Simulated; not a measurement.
# Ionic part of the static dielectric constant of Mg₂TeS normal to the c axis, with formal and with Born charges

**What is wanted**

A capacitance or screening estimate needs the static dielectric constant, including the part that arises because the ions move in the field. This memo works out that part for Mg₂TeS in the space group R3m, with the field normal to c. It also asks whether the formal charges +2 and −2 would have sufficed, since they cost nothing to obtain.

The starting structure came from the Materials Project, a database of computed crystals. It need not be the stable polymorph, and the compound is treated here as hypothetical.

**Model**

With two Mg, one Te and one S in the primitive cell, R3m places every atom on a threefold axis, because its other sites hold at least three equivalent atoms. In-plane motion therefore separates from motion along c, and the two in-plane directions are equivalent. Four atoms give four in-plane modes for each direction: one rigid translation and three polar modes.

Let sᵢ be the shift of atom i along the field, Mᵢ its mass and Zᵢ its charge in units of e. The shift makes a dipole eZᵢsᵢ. The same coefficient gives the force eZᵢE, because both follow from one term of the energy, −eZᵢsᵢE. For small shifts in a cell of fixed shape, with force constants Cᵢₖ,

Mᵢ d²sᵢ/dt² = −Σₖ Cᵢₖsₖ + eZᵢE

E is the macroscopic field, and the Born charges and transverse frequencies are defined with that field held fixed. No separate local-field factor is needed.

Write the shifts in normal coordinates Qⱼ, where aᵢⱼ are the unit eigenvectors of the mass-weighted matrix Cᵢₖ/√(MᵢMₖ):

sᵢ = Σⱼ aᵢⱼQⱼ/√Mᵢ

Insert this, divide by √Mᵢ, multiply by aᵢⱼ and sum over atoms. Since the eigenvectors are orthonormal, the modes separate:

d²Qⱼ/dt² = −(2πcωⱼ)²Qⱼ + pⱼE

pⱼ = e Σᵢ Zᵢaᵢⱼ/√Mᵢ

Here ωⱼ is a wavenumber. In a static field the left side vanishes, so

Qⱼ = pⱼE/(2πcωⱼ)²

The ionic polarization is the dipole per cell volume, Σⱼ pⱼQⱼ/Ω. Dividing it by ε₀E gives

Δε = [1/(ε₀Ω)] Σⱼ pⱼ²/(2πcωⱼ)²

The rigid translation has aᵢ proportional to √Mᵢ, so its charge is proportional to ΣᵢZᵢ. This is zero for both sets of charges, and the mode drops out.

With pⱼ in e/√u, Ω in Å³ and ωⱼ in cm⁻¹, the constants collect into one factor:

Δε = (K/Ω) Σⱼ pⱼ²/ωⱼ²

K = e²/[ε₀ u Å³ (2πc)²]

**Inputs**

| quantity | symbol | value | unit | origin |
| --- | --- | --- | --- | --- |
| volume of the primitive cell | Ω | 108.11 | Å³ | computed [1] |
| electronic dielectric constant along this axis | ε_∞ | 5.118 | – | computed [1] |
| transverse frequency of polar mode 1 | ω_1 | 55.69 | cm⁻¹ | computed [1] |
| transverse frequency of polar mode 2 | ω_2 | 265.5 | cm⁻¹ | computed [1] |
| transverse frequency of polar mode 3 | ω_3 | 285.2 | cm⁻¹ | computed [1] |

[1] Computed: unnamed code, DFT PBEsol+D4, scalar-relativistic, plane waves, PAW.

Constants: e = 1.6022×10⁻¹⁹ C; u = 1.6605×10⁻²⁷ kg; e^2/4πε_0 = 14.4 eV Å; c = 2.9979×10⁸ m/s.

The eigenvector components aᵢⱼ are headed e in the next table.

Atoms of the cell: mass (tabulated), formal charge (formal valence), Born charge along the axis, and the component along the axis of each mode's unit eigenvector of the mass-weighted matrix (computed: unnamed code, DFT PBEsol+D4, scalar-relativistic, plane waves, PAW):

| atom | mass (u) | formal charge | Born charge | e, mode 1 | e, mode 2 | e, mode 3 |
| --- | --- | --- | --- | --- | --- | --- |
| Mg | 24.30 | 2 | 1.955 | 0.582 | −0.110 | 0.730 |
| Mg | 24.30 | 2 | 1.790 | −0.182 | 0.914 | 0.123 |
| Te | 127.6 | −2 | −1.729 | −0.488 | −0.385 | −0.036 |
| S | 32.06 | −2 | −2.016 | 0.625 | 0.068 | −0.671 |

The runs behind the computed values (settings):

| task | program | k mesh | cutoff | occupations | volume an atom (Å³) | gap on the mesh (eV) |
| --- | --- | --- | --- | --- | --- | --- |
| phonons by linear response | unnamed code | 9×9×9 | 420 eV | fixed | 27.029 | 1.42 |

**Working**

*Unit factor.* Since e²/ε₀ is 4π times 14.4 eV Å, the elementary charge converts eV to J, 10⁻²⁰ converts Å² to m², and the factor 100 puts c in cm/s:

K = 4π × 14.4 × 1.6022×10⁻¹⁹ / (1.6605×10⁻²⁷ × 10⁻²⁰) / (2π × 2.9979×10⁸ × 100)²

K = 4.921×10⁷ cm⁻² Å³ u/e²

K/Ω = 4.921×10⁷/108.11 = 4.552×10⁵ cm⁻² u/e²

*Formal charges.* The two Mg terms of mode 1 give

2 × (0.582 − 0.182)/√24.30 = 0.1623

The same sum gives 0.3262 for mode 2 and 0.3461 for mode 3. Adding Te and then S:

p₁ᶠ = 0.1623 + 2 × 0.488/√127.6 − 2 × 0.625/√32.06 = 0.0279 e/√u

p₂ᶠ = 0.3262 + 2 × 0.385/√127.6 − 2 × 0.068/√32.06 = 0.370 e/√u

p₃ᶠ = 0.3461 + 2 × 0.036/√127.6 + 2 × 0.671/√32.06 = 0.589 e/√u

Δεᶠ = 4.552×10⁵ × (0.0279²/55.69² + 0.370²/265.5² + 0.589²/285.2²)

Δεᶠ = 4.552×10⁵ × (2.510×10⁻⁷ + 1.942×10⁻⁶ + 4.265×10⁻⁶) = 2.94

*Born charges.* The Mg terms of mode 1 are now

(1.955 × 0.582 − 1.790 × 0.182)/√24.30 = 0.1647

For modes 2 and 3 they are 0.2883 and 0.3342. Then

p₁ᵇ = 0.1647 + 1.729 × 0.488/√127.6 − 2.016 × 0.625/√32.06 = 0.0169 e/√u

p₂ᵇ = 0.2883 + 1.729 × 0.385/√127.6 − 2.016 × 0.068/√32.06 = 0.323 e/√u

p₃ᵇ = 0.3342 + 1.729 × 0.036/√127.6 + 2.016 × 0.671/√32.06 = 0.579 e/√u

Δεᵇ = 4.552×10⁵ × (0.0169²/55.69² + 0.323²/265.5² + 0.579²/285.2²)

Δεᵇ = 4.552×10⁵ × (9.209×10⁻⁸ + 1.480×10⁻⁶ + 4.122×10⁻⁶) = 2.59

Adding the electronic part gives the static constant:

εₛ = 5.118 + 2.59 = 7.71

| quantity | this estimate | held against | unit | estimate less reference |
| --- | --- | --- | --- | --- |
| ionic part with formal charges, against the relaxed-ion response of the full calculation | 2.94 | 2.59 (a) | – | +0.350 (+13.5 %) |
| ionic part with Born charges, against the same | 2.59 | 2.59 (a) | – | 0 (+0.0 %) |

(a) Full calculation, as in [1].

**What the comparison shows**

The formal charges give an ionic part 13.5 % too large. Both estimates use the same computed frequencies and eigenvectors, so the difference comes from the charges alone. The exact agreement of the Born-charge line checks only the hand arithmetic, because the program sums the same expression.

About 60 % of the excess arises in mode 2, where the second Mg moves mainly against Te. These are the two atoms whose Born charges fall clearly below the formal values. Mode 3 is mainly the first Mg against S, whose charges are nearly formal, and it changes little. A less ionic bond to Te would explain the pattern, but this is conjecture: a Born charge does not separate the static charge from charge that flows as the bond stretches.

The softest mode contributes least, despite the factor 1/ω². Dividing its eigenvector by √M gives shifts of roughly 0.12 and 0.11 for the first Mg and S, and −0.04 for both the second Mg and Te. Two nearly neutral MgS and MgTe units thus slide past each other, almost without a dipole.

**Answer and doubt**

For design estimates, use an ionic part of 2.59 and a clamped-cell static constant of 7.71, both computed. Formal charges serve for a first estimate of the ionic part.

Frequency errors of a few per cent, usual at this level, change the ionic part by twice that percentage, in either direction. The electronic part is probably too large, perhaps by 5–10 %, because semilocal functionals make gaps too small. In the static constant, that doubt is comparable in size with the error made by using formal charges.

The crystal is also piezoelectric. If the sample is free to strain, its low-frequency constant is higher than the clamped one.

**How to do better**

The first need is evidence that this polymorph can be made. A hybrid-functional calculation would then improve the electronic part, and elastic and piezoelectric constants would supply the strain contribution. Infrared reflectivity on a crystal, polarized normal to c, would test the mode frequencies and strengths separately. A film grown along c between top and bottom electrodes needs the other tensor component.

**Range of validity**

- **Temperature:** In a harmonic lattice the static response does not depend on temperature. On warming, expansion and anharmonicity shift the frequencies; near a structural transition, a temperature-dependent soft-mode treatment takes over.
- **Frequency:** The clamped value holds above the sample's mechanical resonances and well below the lowest polar mode, at roughly 1.7 THz. Below the resonances strain adds to the response; near the polar modes the full frequency-dependent sum is needed.
- **Size:** The crystal must be many cells thick. In films of a few cells, surface layers have their own force constants and charges.
- **Doping:** The formula describes an insulator. Free carriers add conduction and screening, which can dominate at low frequency.
- **Field and coupling:** Shifts must remain proportional to the field. Strong fields or strong coupling between modes require the anharmonic energy.

Measured cost of this study's runs, whether or not they are used above (PBEsol+D4, Mg2TeS, 4 atoms, k-mesh 9×9×9, cutoff 420 eV), all on 2 threads of Intel Xeon Platinum 8375C at 2.90GHz (Ice Lake), shared host:

| run | runs | wall time |
| --- | --- | --- |
| cell relaxation | 2 | 15 to 40 s each |
| DFPT phonons | 1 | 6.1 min |
